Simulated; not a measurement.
# The GaP/InP superlattice along [001]: levels across the interface, part 2 of 4

Aim: core levels and layer-resolved states across the GaP/InP superlattice along [001]. Spin–orbit coupling is left out of the bands throughout.

DFT, LDA, plane-wave PAW, default files, scalar-relativistic.

So far: Starting point; Relaxing the atoms.

**3. Layer-resolved bands, DOS and potential**

The main run: states along the in-plane path, weighed by the side they lie on, with the projected DOS and the planar potential.

Input file input.yaml:

```yaml
crystal:
  lattice:
    - [3.9266523443, 0.0, 0.0]
    - [0.0, 3.9266523443, 0.0]
    - [0.0, 0.0, 22.7179781998]
  atoms:
    - { symbol: Ga, position: [0.0, 0.0, -0.0042510563] }
    - { symbol: P, position: [0.5, 0.0, 0.0534373686] }
    - { symbol: Ga, position: [0.5, 0.5, 0.1110639746] }
    - { symbol: P, position: [0.0, 0.5, 0.1687331306] }
    - { symbol: Ga, position: [0.0, 0.0, 0.2263896405] }
    - { symbol: P, position: [0.5, 0.0, 0.2840564854] }
    - { symbol: Ga, position: [0.5, 0.5, 0.3418155835] }
    - { symbol: P, position: [0.0, 0.5, 0.3989452097] }
    - { symbol: In, position: [0.0, 0.0, 0.4668560683] }
    - { symbol: P, position: [0.5, 0.0, 0.534156182] }
    - { symbol: In, position: [0.5, 0.5, 0.6015223404] }
    - { symbol: P, position: [0.0, 0.5, 0.6689186967] }
    - { symbol: In, position: [0.0, 0.0, 0.7362766754] }
    - { symbol: P, position: [0.5, 0.0, 0.8036296054] }
    - { symbol: In, position: [0.5, 0.5, 0.8708694074] }
    - { symbol: P, position: [0.0, 0.5, 0.9387059536] }
kpoints:
  mp_grid: { grid: [6, 6, 1] }
scf:
  occupations: { method: fermi_dirac, width: 0.02 }
  n_extra_bands: 18
hamiltonian:
  xc: lda
  pseudopotentials: { kind: paw }
output:
  forces: true
  stress: true
  write_potential: true
  volumetric_format: []
  dos:
    projected: true
    de: 0.05
    e_range: [-30, 12]
    nscf_kmesh: { grid: [10, 10, 2] }
    method: { smearing: { sigma: 0.1, scheme: gaussian } }
  eigenstates:
    kpoints:
      - [0.5, 0.5, 0.0]
      - [0.46428571, 0.46428571, 0.0]
      - [0.42857143, 0.42857143, 0.0]
      - [0.39285714, 0.39285714, 0.0]
      - [0.35714286, 0.35714286, 0.0]
      - [0.32142857, 0.32142857, 0.0]
      # [... 26 more points ...]
      - [0.5, 0.4, 0.0]
      - [0.5, 0.45, 0.0]
    e_range: [-8.0, 6.0]
    unfold:
      supercell_matrix: [[1, 0, 0], [0, 1, 0], [0, 0, 1]]
      layers: { axis: 3, edges: [0.11349, 0.29132, 0.60415, 0.79132] }
```

Launch:

```sh
dft run input.yaml --threads 3 --pin off --max-ram 8192MiB --backend cpu --events-out ev --progress --plain --runs-dir out
```

Numbers of over 12 decimals in the logs are rounded to 6 here.

Log:

```text
[...]
Crystal: 16 atoms, lattice volume = 350.279 Å³
Basis set: ecut = 420 eV, 6907 PW (Γ)
Bands: 90, of which v1, the nominal top of the filled ones, is band 72 counted from 1 (71 counted from 0)
Symmetry: 4 space group operations
[...]
k-points: 16 of 36
[...]
SCF iter   1: F=—  HF=-42468.901680 eV  |F-HF|=—  |Δ(HF+E_count)|=         —  Δρ=7.38e-3  dr2=2.05e-1  ethr=1.77e-3  ⟨swp⟩=8.1  Hψ=6604  notcnv=0  defer=15
[...]
SCF iter   8: F=-42468.830313 eV  HF=-42468.830313 eV  |F-HF|=1.48e-9  |Δ(HF+E_count)|=   6.18e-7  Δρ=2.65e-6  dr2=2.64e-8  ethr=6.94e-11  ⟨swp⟩=17.2  Hψ=12439  notcnv=0
SCF 1 converged in 8 iterations: F = -42468.830313 eV  dr2 = 2.64e-8
[...]
NSCF: frozen V_eff on 72 k-points
[...]
SCF converged after 8 iterations
Free energy (F): -42468.830313 eV
[...]
Internal energy: -42468.830313 eV  (E = F + TS)
E sigma→0 (E₀):  -42468.830313 eV
Fermi energy:    7.880820 eV
[...]
--- Forces (eV/Å), atoms counted from 1 ---
  atom   1  Ga     0.00000000     0.00000000    -0.00027266
  atom   2  P      0.00000000     0.00000000     0.00569145
  atom   3  Ga     0.00000000     0.00000000     0.00474828
  atom   4  P      0.00000000     0.00000000    -0.00096115
  atom   5  Ga     0.00000000     0.00000000     0.00366284
  atom   6  P      0.00000000     0.00000000     0.00045573
  atom   7  Ga     0.00000000     0.00000000     0.00298490
  atom   8  P      0.00000000     0.00000000    -0.00393038
  atom   9  In     0.00000000     0.00000000    -0.00204996
  atom  10  P      0.00000000     0.00000000    -0.00119798
  atom  11  In     0.00000000     0.00000000     0.00404234
  atom  12  P      0.00000000     0.00000000    -0.00557819
  atom  13  In     0.00000000     0.00000000    -0.00235253
  atom  14  P      0.00000000     0.00000000    -0.00571502
  atom  15  In     0.00000000     0.00000000    -0.00179548
  atom  16  P      0.00000000     0.00000000     0.00226789
  max |Σ_I F_I| component: 8.85e-8 eV/Å
--- Stress (GPa, compression-positive) ---
        0.941868       0.000000       0.000000
        0.000000       0.949102       0.000000
        0.000000       0.000000      -0.008620
  P = ⅓ Tr σ = 0.6274 GPa (6.274 kbar)
--- Band table (eV; the first three rows and the last of 16) ---
  k-point 0: bands = [... 68 lower, 6.7817, 7.1445, 7.3820, 7.3821, 8.3651, 8.4819, 8.4954, 8.9737, ... 14 higher]
  k-point 1: bands = [... 68 lower, 6.7418, 6.7986, 6.8462, 7.3023, 8.8243, 9.1813, 9.2992, 9.3449, ... 14 higher]
  k-point 2: bands = [... 68 lower, 6.1786, 6.4647, 6.7545, 7.0413, 8.9819, 9.0693, 9.2045, 9.2683, ... 14 higher]
  k-point 15: bands = [... 68 lower, 4.6036, 4.6064, 4.6075, 4.6078, 8.7124, 8.7139, 9.1003, 9.1006, ... 14 higher]
```

Wall time 2.2 min (3 threads of Intel Xeon at 2.80GHz (Skylake/Cascade Lake), shared host); peak memory 1.7 GiB.

Numbers from this step:

```yaml
pressure: 0.6274 GPa
gap_on_the_k_mesh: 0.9830 eV
zero_of_energy: valence-band maximum
share_of_occupied_states_in_no_projected_shell: 0.0024 of the occupied states in the window
```

A(k,E), total over k along the path and E. Zero: valence-band maximum.

Values in eV⁻¹, 12 rows by 16 columns, each cell a mean:
```
 1.9  4.3  4.8  6.6  8.0  6.8  6.0  6.0  3.2  1.6  2.1  2.2  3.1  4.3  4.8  2.0
 6.9  5.8  5.7  3.3  4.3  6.2  5.8  5.8  4.8  3.7  3.4  4.2  5.3  6.1  5.5  6.7
 4.0  3.1  1.3  0.5  0.2  2.7  4.6  4.2  3.4  3.7  3.2  2.2  1.0  0.8  3.0  4.0
 0.3  0.2  0.1  0.1  0.2  0.4  1.3  0.7  0.4  0.3  0.3  0.3  0.2  0.1  0.2  0.3
 0.1  0.1  0.1  0.3  2.2  4.4  5.9  5.5  4.3  2.6  2.3  1.5  0.3  0.1  0.1  0.1
 0.2  0.2  1.2  4.8  5.2  5.0  4.4  4.4  4.6  6.8  7.1  7.6  4.9  0.7  0.2  0.2
 1.3  4.8  7.4  5.2  4.8  6.0  6.3  5.9  4.8  4.1  3.9  5.3  6.7  7.7  4.4  1.3
12.6  7.9  4.5  4.8  5.7  4.5  3.2  3.8  4.6  2.9  2.7  2.2  4.9  7.3  9.5 12.9
 2.8  3.9  4.3  4.6  2.5  2.1  2.1  2.2  2.1  2.5  1.4  0.5  0.4  1.3  3.0  2.8
 0.3  1.1  2.5  2.2  2.0  0.4  0.3  0.4  1.7  1.7  1.7  1.8  1.4  0.7  0.4  0.3
 4.0  3.8  3.4  2.5  2.1  2.0  2.0  2.1  2.1  3.1  4.0  4.4  4.7  4.9  4.1  4.0
 3.9  3.5  2.2  1.4  1.1  1.0  1.1  1.1  1.1  1.7  2.4  2.3  2.3  3.0  4.0  3.9
```
Columns: k along the path (Å⁻¹) from 0 to 2.73; rows upwards: E (eV) from -7.20 to 3.74.

A(k,E), GaP middle over k along the path and E. Zero: valence-band maximum.

Ten even steps from '0' (0.02 eV⁻¹) to '9' (2.89 eV⁻¹), each cell a mean:
```
00321335853344445330000000132125200
12124344395432222110011111114410231
63234321027433333312111112554321026
13432101000622223433433332111255541
22111000000063234333232112100001222
00000000000005651000000110000000000
00000000000000000000000000000000000
00000000000011110000000000000000000
00000000022323333331000000000000000
00000001322232223123431111000000000
00000034223322332322367897332000000
00002541221234442333335523744510000
12367333233343234223221144533266311
77863200223355654632112100056334877
96211223255411112231200011113643379
13444445620022122013110000000034431
00001112002100000210200000000000000
00000020110000000011020000000000000
00000211000011111000102111110000000
00003211121100001122121233333100000
00342232211100000112345544455787100
88533210000000000000000111100013788
```
Columns: k along the path (Å⁻¹) from 0 to 2.73; rows upwards: E (eV) from -7.20 to 3.74.

A(k,E), InP middle over k along the path and E. Zero: valence-band maximum.

Values in eV⁻¹, 12 rows by 16 columns, each cell a mean:
```
0.36 0.80 0.83 0.96 1.02 1.45 1.05 1.22 0.54 0.39 0.39 0.34 0.49 0.75 0.95 0.38
1.32 1.07 1.15 0.77 0.71 0.93 1.34 1.04 0.88 0.62 0.45 0.58 0.84 1.19 1.00 1.29
0.81 0.66 0.28 0.10 0.04 0.21 0.33 0.35 0.34 0.40 0.44 0.33 0.20 0.16 0.65 0.81
0.06 0.04 0.03 0.02 0.03 0.06 0.19 0.10 0.06 0.05 0.05 0.05 0.03 0.03 0.04 0.05
0.02 0.02 0.03 0.05 0.32 0.88 1.18 1.10 0.81 0.61 0.67 0.47 0.05 0.03 0.02 0.02
0.03 0.04 0.20 0.85 1.06 0.91 0.80 0.84 0.94 1.19 1.00 1.17 1.09 0.10 0.04 0.03
0.25 0.95 1.35 0.99 1.03 1.34 1.23 1.14 0.74 0.44 0.47 0.74 0.99 1.54 0.84 0.24
2.46 1.49 1.06 1.10 0.91 0.27 0.09 0.30 0.76 0.55 0.49 0.40 0.65 1.13 1.84 2.51
0.21 0.46 0.49 0.51 0.22 0.33 0.36 0.35 0.31 0.46 0.28 0.10 0.07 0.09 0.19 0.19
0.08 0.35 0.55 0.38 0.34 0.07 0.05 0.06 0.31 0.35 0.40 0.50 0.42 0.22 0.11 0.08
1.35 1.07 0.71 0.49 0.39 0.38 0.38 0.39 0.39 0.69 0.99 1.03 1.09 1.30 1.36 1.34
0.07 0.05 0.05 0.07 0.12 0.16 0.19 0.18 0.15 0.11 0.13 0.12 0.10 0.06 0.05 0.07
```
Columns: k along the path (Å⁻¹) from 0 to 2.73; rows upwards: E (eV) from -7.20 to 3.74.

Peaks of A(k,E) at the labelled points: for each region the eleven nearest the zero at most, each over 6 % of that point's highest, less those above the energy where the solved bands run out; weight and spread sum the levels within three half widths or 0.3 eV, so near peaks share levels. Peaks of the spectral function, the first 40 of 81 rows:

```
point   weight on  E (eV)  A (1/eV)  weight near the peak  rms spread of levels (eV)
    M       total   -5.92     14.23                     4                      0.029
    M       total   -3.56      12.7                     4                      0.052
    M       total   -3.16     27.73                     8                      0.037
    M       total   -2.78     17.42                     4                      0.002
    M       total    1.34     8.411                     2                      0.001
    M       total    1.72     8.663                     2                          0
    M       total    2.38     16.11                     6                      0.144
    M       total     2.7      15.3                     4                      0.027
    M  GaP middle   -3.62     4.305                 1.466                      0.052
    M  GaP middle   -3.58     4.276                 1.466                      0.052
    M  GaP middle   -3.14     3.274                 0.903                      0.039
    M  GaP middle   -2.78     3.103                 0.729                      0.001
    M  GaP middle    1.34     1.221                 0.287                      0.001
    M  GaP middle    1.72     1.493                 0.347                          0
    M  GaP middle    2.38     2.995                 1.011                      0.132
    M  GaP middle     2.7      2.49                 0.645                      0.027
    M  InP middle   -5.92      4.87                 1.376                      0.028
    M  InP middle   -3.54     0.754                 0.153                      0.051
    M  InP middle   -3.12     7.452                  1.91                       0.02
    M  InP middle   -2.78     3.165                   0.7                      0.002
    M  InP middle    1.34     1.842                 0.443                      0.001
    M  InP middle    1.72     1.617                 0.371                          0
    M  InP middle    2.38     2.974                 1.249                      0.148
    M  InP middle    2.68      3.14                 1.342                      0.152
    Γ       total   -2.18     9.105                     2                          0
    Γ       total   -1.76     14.36                     6                      0.105
    Γ       total   -1.56     10.54                     6                      0.105
    Γ       total   -0.74      10.2                     4                      0.076
    Γ       total    -0.6     10.24                     4                      0.076
    Γ       total   -0.24     5.527                     3                      0.112
    Γ       total       0     8.804                     3                      0.112
    Γ       total     1.1     9.549                     3                      0.058
    Γ       total    1.62     7.585                     2                      0.031
    Γ       total    2.14     8.654                     3                        0.1
    Γ       total    2.34     5.983                     4                      0.201
    Γ  GaP middle   -2.62     1.513                 0.326                          0
    Γ  GaP middle   -2.18      1.34                 0.281                          0
    Γ  GaP middle   -1.76     2.517                 0.975                        0.1
    Γ  GaP middle   -1.58     1.512                 0.975                        0.1
    Γ  GaP middle   -0.74      2.42                 0.761                      0.069
```

The DOS has structure finer than the step of the table below, so its rows give means over 0.5 eV, whole bins alone (the curve runs from -16.8 to 3.53 eV). Peaks (eV: height): total -14.87: 149, -14.27: 120; P 3p -2.67: 8.47, -2.27: 8.69, -1.77: 8.38, -1.17: 7.23; P 3s -14.97: 1.17, -14.57: 1.57, -9.87: 5.29, 2.33: 1.95; Ga 4p -3.87: 1.71, -2.67: 1.94, -2.27: 1.94, 2.43: 2.14; In 5p -9.57: 1.60, -2.67: 1.97, -1.87: 1.64, 2.33: 2.37.

Table of DOS by E, zero at the valence-band maximum; means over each step; 7 of 9 lines; values in states/eV/cell:

```
E (eV)    total     P 3p     P 3s    Ga 4p   In 5p    Ga 4s    In 5s
 -16.0        0        0        0        0       0        0        0
 -15.5   0.0254   3.5e-5   7.1e-4   1.4e-4  7.7e-6   2.3e-5        0
 -15.0     65.0    0.271    0.486   0.0934  0.0180   0.0222  0.00412
 -14.5     65.4    0.466    0.790   0.0255   0.157  0.00984   0.0362
 -14.0     29.6    0.140   0.0121  0.00355  0.0127   7.0e-4  0.00192
 -13.5        0        0        0        0       0        0        0
 -13.0  0.00264   2.8e-5  0.00129   9.0e-5  5.0e-5  0.00106   8.3e-5
 -12.5    0.538   0.0118    0.251   0.0468  0.0116    0.191   0.0176
 -12.0     1.76   0.0619    0.789    0.235  0.0690    0.420    0.144
 -11.5     2.99    0.128     1.34    0.414   0.225    0.463    0.324
 -11.0     4.49    0.202     2.09    0.639   0.431    0.556    0.398
 -10.5     6.91    0.269     3.48    0.992   0.701    0.658    0.489
 -10.0     9.02    0.240     4.99     1.20    1.16    0.369    0.566
  -9.5     5.87   0.0795     3.50    0.515    1.12   0.0617    0.202
  -9.0    0.417  0.00247    0.261  0.00259   0.112   4.4e-4  0.00675
  -8.5        0        0        0        0       0        0        0
  -8.0        0        0        0        0       0        0        0
  -7.5  0.00876  0.00401   8.8e-6   1.7e-5  4.3e-6  0.00461   8.3e-6
  -7.0     1.69    0.742   0.0504   0.0639  0.0121    0.783   0.0219
  -6.5     7.60     3.32    0.401    0.600   0.173     2.50    0.513
  -6.0     7.57     3.47    0.450    0.343   0.426    0.791     2.01
  -5.5     5.32     2.43    0.506    0.224   0.334    0.433     1.31
  -5.0     2.98     1.37    0.415    0.155   0.161    0.309    0.520
  -4.5     2.15     1.02    0.320    0.136   0.119    0.187    0.329
  -4.0     5.56     3.09    0.291     1.25   0.424    0.206    0.226
  -3.5     8.81     5.08    0.334     1.48    1.28    0.239    0.276
  -3.0     9.94     6.08    0.239     1.64    1.44    0.194    0.213
  -2.5     12.5     8.08    0.282     1.81    1.76    0.179    0.260
  -2.0     11.3     7.70    0.155     1.50    1.52    0.111    0.138
  -1.5     9.80     7.01    0.118     1.16    1.17   0.0644    0.108
  -1.0     6.95     5.26   0.0729    0.557   0.823   0.0344   0.0656
  -0.5     3.15     2.55   0.0211    0.175   0.311  0.00760   0.0166
   0.0    0.634    0.553  0.00108   0.0148  0.0477   2.8e-4   8.5e-4
   0.5   3.4e-4   1.5e-4   7.1e-5   1.9e-5  1.1e-5   4.3e-5   3.8e-5
   1.0    0.251   0.0331   0.0521   0.0646  0.0169   0.0455   0.0175
   1.5     2.79    0.411    0.549    0.509   0.471    0.350    0.251
   2.0     8.31     1.73     1.32     1.26    1.31    0.940    0.899
   2.5     11.3     2.72     1.52     1.60    1.75     1.20     1.29
   3.0     9.77     2.62     1.12     1.29    1.39    0.848     1.22
```

Simulated valence spectra by photon energy, shown to 13 eV, since a deeper line would dwarf them at some energies; the 100 % can be that line's tail at the edge; this run's widths, added to any smearing of the DOS itself: Gaussian 0.45 eV, Lorentzian 0.2 eV plus 0.03 an eV of depth. The intensity by binding energy, zero at the valence-band maximum; values in % of the maximum within 13 eV:

```
binding energy (eV)  21.2 eV  40.8 eV  150 eV  1486.7 eV  5414.7 eV
               -1.0     1.73     1.33    2.98       1.40       1.16
               -0.5     3.07     1.82    4.36       1.81       1.52
                0.0     10.5     4.34    11.9       3.71       2.99
                0.5     31.7     11.1    32.4       9.11       7.69
                1.0     61.0     19.9    58.9       16.8       15.5
                1.5     85.2     26.5    79.1       23.4       23.0
                2.0     97.3     29.7    87.6       27.4       28.9
                2.5     99.2     30.4    88.2       29.6       34.2
                3.0     84.8     26.4    74.9       27.0       33.1
                3.5     69.6     22.9    62.9       24.8       32.4
                4.0     44.9     16.7    44.4       19.1       26.6
                4.5     22.1     12.1    29.0       15.5       25.7
                5.0     21.5     13.7    31.9       18.8       34.8
                5.5     29.7     17.9    43.7       26.5       54.2
                6.0     35.4     20.6    52.0       32.0       68.2
                6.5     30.7     19.1    47.7       30.3       62.1
                7.0     14.0     11.2    25.8       16.8       31.0
                7.5     4.52     6.82    13.0       8.79       11.7
                8.0     2.90     7.08    11.9       8.53       9.35
                8.5     3.29     9.44    14.5       11.3       12.4
                9.0     7.27     18.4    25.2       22.2       27.7
                9.5     19.3     41.2    54.9       51.5       71.3
               10.0     26.2     53.4    75.7       68.9       99.5
               10.5     21.7     47.4    70.8       62.2       89.7
               11.0     13.4     39.9    60.2       51.6       70.1
               11.5        -     37.4    54.8       46.3       55.1
               12.0        -     41.2    56.1       47.3       44.7
               12.5        -     56.1    67.5       59.4       41.4
```

Maxima picked by a test of local sharpness, so broad peaks and shoulders can be missing; peaks within 0.45 eV of a curve's cut are left out. Valence peaks, by row:

```
photon energy (eV)  binding energy (eV)  height (% of the maximum within 13 eV)  main shell  its share (%)
              21.2                9.999                                   26.22       In 5p          32.64
              21.2                5.899                                   35.66        P 3p          78.44
              21.2                2.399                                     100        P 3p          69.57
              40.8                 14.3                                    1207       In 4d          95.38
              40.8                9.999                                   53.48        P 3s          57.22
              40.8                5.899                                   20.66        P 3p          39.72
              40.8                2.399                                   30.63        P 3p          66.63
               150                14.85                                    2391       Ga 3d          99.19
               150                 10.1                                   76.26        P 3s          59.62
               150                5.949                                   52.19        P 3p          58.84
               150                2.349                                    89.1        P 3p          86.05
              1487                 14.4                                    1187       In 4d          80.85
              1487                10.05                                   69.09        P 3s          56.12
              1487                5.949                                    32.1       In 5s          31.86
              1487                2.499                                   29.69        P 3p          37.37
              5415                14.35                                   639.2       In 4d          91.62
              5415                10.05                                     100        P 3s          63.68
              5415                5.949                                   68.52       In 5s          50.95
              5415                2.599                                   34.47       In 5p          28.45
```

The planar mean, electrostatic potential oscillates, so the rows of the table below give means over windows of 1 Å about each position, cut where the curve ends. Its maxima inside the range that stand out by 2 % of the span (Å: eV): 2.7: -2.57, 5.3: -2.56, 7.5: -2.56, 9.8: -2.37, 11.5: -2.49, 12.8: -2.46, 14.5: -2.39, 15.9: -2.40, 17.6: -2.45, 19.0: -2.52, 20.6: -2.40. Its minima: 1.3: -5.96, 3.8: -6.00, 6.4: -5.95, 9.1: -5.79, 10.6: -5.67, 12.1: -5.54, 13.6: -5.67, 15.2: -5.58, 16.8: -5.68, 18.3: -5.55, 19.7: -5.67, 21.3: -5.79.

From the valence-band maximum. Planar mean, electrostatic potential against z; means over each step:

z (Å), planar mean, electrostatic potential (eV) and a bar from the least value:
```
        0      -2.65 ##############################
        1      -4.92 #
        2      -3.21 #######################
        3      -3.09 ########################
        4      -5.01 
        5      -2.63 ##############################
        6      -4.24 ##########
        7      -3.91 ##############
        8      -2.71 #############################
        9      -4.94 #
       10      -3.71 ################
       11      -4.27 #########
       12      -4.55 ######
       13      -3.62 ##################
       14      -4.44 #######
       15      -4.43 #######
       16      -3.57 ##################
       17      -4.62 #####
       18      -4.30 #########
       19      -3.57 ##################
       20      -4.76 ###
       21      -4.26 #########
       22      -3.51 ###################
```

[end of part 2 of 4]

[Logs are printed without paths, hosts, clocks, repeated set-up lines and the standing remarks that a program may print on its own settings, such as how far it seeks lower states.]

[Hosts, paths, dates, database ids (printed as entryN), source tags and the programs' standing remarks are cut or masked in the printed files.]

[Maps of the electrostatic potential energy from the program leave out the sawtooth potential of an applied field or a dipole correction, so their vacuum need not be flat; work functions include it.]
